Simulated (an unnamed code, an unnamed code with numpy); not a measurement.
# MgO (Periclase): band edges against volume, part 3 of 3

How do the gap and the masses of MgO (Periclase) follow its volume? The cell was relaxed beforehand at this level; its volume lies 0.7 % under that of the starting entry.

unnamed code; DFT r2SCAN, scalar-relativistic, plane waves, PAW; PAW set soft_1.

So far, gap on the ground-state mesh (eV): step 2 (tighter thresholds) 5.68; step 12 (band edges, V/V0 = 1.04) 5.29; step 14 (band edges, V/V0 = 0.94) 6.33; step 16 (band edges, V/V0 = 1.06) 5.11; step 18 (band edges, V/V0 = 0.91) 6.70.

The database entry behind the starting cell differs from later determinations by our own check (about 0.1 % long), so it need not match the best structure at ambient conditions.

### 19. Cell, V/V0 = 0.88

The cell differs from the one that the last finished run ended in (a 2.883 → 2.851 Å, b 2.883 → 2.851 Å, c 2.883 → 2.851 Å).

The input, input.yaml:

```yaml
crystal:
  lattice:
    - [0.0, 2.016009742, 2.016009742]
    - [2.016009742, 0.0, 2.016009742]
    - [2.016009742, 2.016009742, 0.0]
  atoms:
    - { symbol: Mg, position: [0.0, 0.0, 0.0] }
    - { symbol: O, position: [0.5, 0.5, 0.5] }
kpoints:
  mp_grid: { grid: [8, 8, 8] }
hamiltonian:
  xc: r2scan
  pseudopotentials: { kind: paw, paw: { folder: soft_1 } }
scf:
  occupations: { method: gaussian, width: 0.02 }
output:
  forces: true
  stress: true
  eigenvalues: true
basis:
  ecutwfc: 600.0
```

Run with:

```console
$ dft run input.yaml --threads 4 --pin off --max-ram 9216MiB --backend cpu --events-out ev --progress --plain --runs-dir out
```

Numbers of over 12 decimals in the logs are rounded to 6 here.

Log:

```text
[...]
Crystal: 2 atoms, lattice volume = 16.387 Å³
Basis set: ecut = 600 eV, 537 PW (Γ), exchange–correlation on 96×96×96 points (64 copies of the dense FFT grid, shifted against one another)
Bands: 12, of which v1, the nominal top of the filled ones, is band 8 counted from 1 (7 counted from 0)
Symmetry: 48 space group operations
[...]
k-points: 29 of 512
[...]
--- Band table (eV; the first three rows and the last of 29) ---
  k-point 0: bands = [... 4 lower, -9.5605, 9.3590, 9.3590, 9.3590, 16.4446, 26.9571, 26.9571, 26.9571]
  k-point 1: bands = [... 4 lower, -9.3496, 8.3749, 9.2272, 9.2272, 17.3332, 25.2534, 27.4145, 27.4145]
  k-point 2: bands = [... 4 lower, -8.8004, 6.4612, 8.9242, 8.9242, 18.7173, 23.9058, 28.2420, 28.2420]
  k-point 28: bands = [... 4 lower, -7.5708, 5.9897, 5.9897, 7.3311, 23.0141, 23.0141, 24.5011, 27.9941]
[key lines of the parts left out:]
SCF converged after 7 iterations
Free energy (F): -2498.153669 eV
Fermi energy:    12.901837 eV
P = ⅓ Tr σ = 27.5782 GPa (275.782 kbar)
```

It took 0.39 s on 4 threads of Intel Xeon 6975P-C (Granite Rapids), shared host; peak memory 0.38 GiB; 1.1 s of CPU time.

The pressure is 27.58 GPa.

The run ends at a pressure of 27.58 GPa.

### 20. Band edges, V/V0 = 0.88

input.yaml, the sections that differ from step 19:

```yaml
scf:
  occupations: { method: gaussian, width: 0.01 }
  n_extra_bands: 8
output:
  eigenvalues: true
  eigenstates:
    kpoints:
      - [0.0, 0.0, 0.0]
      - [0.0, 0.002566863, 0.002566863]
      - [0.002566863, 0.0, 0.002566863]
      - [0.002566863, 0.002566863, 0.0]
      - [0.001815046, 0.001815046, 0.003630093]
      - [-0.001815046, 0.001815046, 0.0]
      - [0.001815046, 0.003630093, 0.001815046]
      - [-0.001815046, 0.0, 0.001815046]
      [... 98 more points cut here ...]
checkpoint:
  read: start.run
  write: ck
  compress: false
  write_wavefunctions: false
  write_every: 100000
# crystal, kpoints, hamiltonian, basis: as in step 19
```

Log:

```text
[...]
Crystal: 2 atoms, lattice volume = 16.387 Å³
Basis set: ecut = 600 eV, 537 PW (Γ), exchange–correlation on 96×96×96 points (64 copies of the dense FFT grid, shifted against one another)
Bands: 16, of which v1, the nominal top of the filled ones, is band 8 counted from 1 (7 counted from 0)
Symmetry: 48 space group operations
[...]
k-points: 29 of 512
[...]
--- Band table (eV; the first three rows and the last of 29) ---
  k-point 0: bands = [... 4 lower, -9.5605, 9.3590, 9.3590, 9.3590, 16.4446, 26.9571, 26.9571, 26.9571, ... 4 higher]
  k-point 1: bands = [... 4 lower, -9.3496, 8.3749, 9.2272, 9.2272, 17.3332, 25.2534, 27.4145, 27.4145, ... 4 higher]
  k-point 2: bands = [... 4 lower, -8.8004, 6.4612, 8.9242, 8.9242, 18.7173, 23.9058, 28.2420, 28.2420, ... 4 higher]
  k-point 28: bands = [... 4 lower, -7.5708, 5.9897, 5.9897, 7.3311, 23.0141, 23.0141, 24.5011, 27.9941, ... 4 higher]
[key lines of the parts left out:]
SCF converged after 2 iterations
Free energy (F): -2498.153669 eV
Fermi energy:    12.901806 eV
```

It took 0.58 s on 4 threads; peak memory 0.36 GiB.

Principal masses from central differences at 0.008 and 0.03 1/Å; none where several bands meet, where no mass tensor could be fitted or where the gap at the point is too small for a parabola. Band extrema:

| band | point | k1 | k2 | k3 | valleys in the zone | degeneracy | E - E_VBM (eV) | direct gap there (eV) | m1 (m_e) | m2 (m_e) | m3 (m_e) | DOS mass of one valley (m_e) | conductivity mass (m_e) | non-parabolicity (1/eV) |
| --- | --- | --- | --- | --- | --- | --- | --- | --- | --- | --- | --- | --- | --- | --- |
| conduction | Γ | 0 | 0 | 0 | 1 | 1 | 7.085 | 7.085 | 0.405 | 0.405 | 0.405 | 0.405 | 0.405 | - |
| valence | Γ | 0 | 0 | 0 | 1 | 3 | 0 | 7.085 | - | - | - | - | - | - |

The gap is 7.085 eV, +1408 meV against the first member of the series.

### 21. The series

This step: DFT r2SCAN, scalar-relativistic, plane waves, PAW; PAW set soft_1 (unnamed code with numpy post-processing).

Volume imposed; symmetry fixes shape and sites; hole masses are thermal values and scatter by a few per cent. Series, by row:

| V/V0 | strain of the first free axis | strain of the second free axis | pressure (GPa) | volume (Å³/atom) | gap (eV) | VBM | CBM | electron conductivity mass (m_e) | hole conductivity mass (m_e) |
| --- | --- | --- | --- | --- | --- | --- | --- | --- | --- |
| 0.88 | - | - | 27.58 | 8.194 | 7.085 | Γ | Γ | 0.405 | 2.14 |
| 0.91 | - | - | 19 | 8.473 | 6.695 | Γ | Γ | 0.394 | 2.18 |
| 0.94 | - | - | 11.67 | 8.752 | 6.332 | Γ | Γ | 0.384 | 2.22 |
| 0.96 | - | - | 7.38 | 8.939 | 6.104 | Γ | Γ | 0.377 | 2.25 |
| 0.98 | - | - | 3.5 | 9.125 | 5.886 | Γ | Γ | 0.371 | 2.28 |
| 1 | - | - | 0 | 9.311 | 5.678 | Γ | Γ | 0.365 | 2.31 |
| 1.02 | - | - | -3.16 | 9.497 | 5.478 | Γ | Γ | 0.359 | 2.34 |
| 1.04 | - | - | -6.02 | 9.683 | 5.288 | Γ | Γ | 0.353 | 2.37 |
| 1.06 | - | - | -8.61 | 9.87 | 5.105 | Γ | Γ | 0.347 | 2.39 |

### 22. Results

- V/V0 = 0.88: gap 7.085 eV, electron conductivity mass 0.405 mₑ, pressure 27.6 GPa
- V/V0 = 0.91: gap 6.695 eV, electron conductivity mass 0.394 mₑ, pressure 19.0 GPa
- V/V0 = 0.94: gap 6.332 eV, electron conductivity mass 0.384 mₑ, pressure 11.7 GPa
- V/V0 = 0.96: gap 6.104 eV, electron conductivity mass 0.377 mₑ, pressure 7.4 GPa
- V/V0 = 0.98: gap 5.886 eV, electron conductivity mass 0.371 mₑ, pressure 3.5 GPa
- V/V0 = 1: gap 5.678 eV, electron conductivity mass 0.365 mₑ, pressure 0.0 GPa
- V/V0 = 1.02: gap 5.478 eV, electron conductivity mass 0.359 mₑ, pressure -3.2 GPa
- V/V0 = 1.04: gap 5.288 eV, electron conductivity mass 0.353 mₑ, pressure -6.0 GPa
- V/V0 = 1.06: gap 5.105 eV, electron conductivity mass 0.347 mₑ, pressure -8.6 GPa

A parabola through the 5 volumes nearest rest with the conduction minimum at Γ gives dE_g/dlnV = -10.18 eV at V/V0 = 1, and the pressures give a bulk modulus of 167 GPa there, so the gap moves by 61 meV/GPa. The structure type is kept, and no dislocations or phase changes relieve the strain. Masses in the series are curvatures where the edge is a single band and thermal averages where it is degenerate or crowded, so they are not all alike in kind. Semilocal functionals usually give gaps that are too small, and light masses that are too light along with them. Without spin–orbit coupling the valence top is threefold; the coupling would split off one band and change the heavy-hole masses. The PAW files were made for PBE, whichever functional acts on the valence electrons.

[Launcher and loader lines and one remark on files are left out of these logs.]

[Logs are printed without paths, hosts, clocks, repeated set-up lines and the standing remarks that a program may print on its own settings, such as how far it seeks lower states.]

[Hosts, paths, dates, database ids (printed as entryN), source tags and the programs' standing remarks are cut or masked in the printed files.]
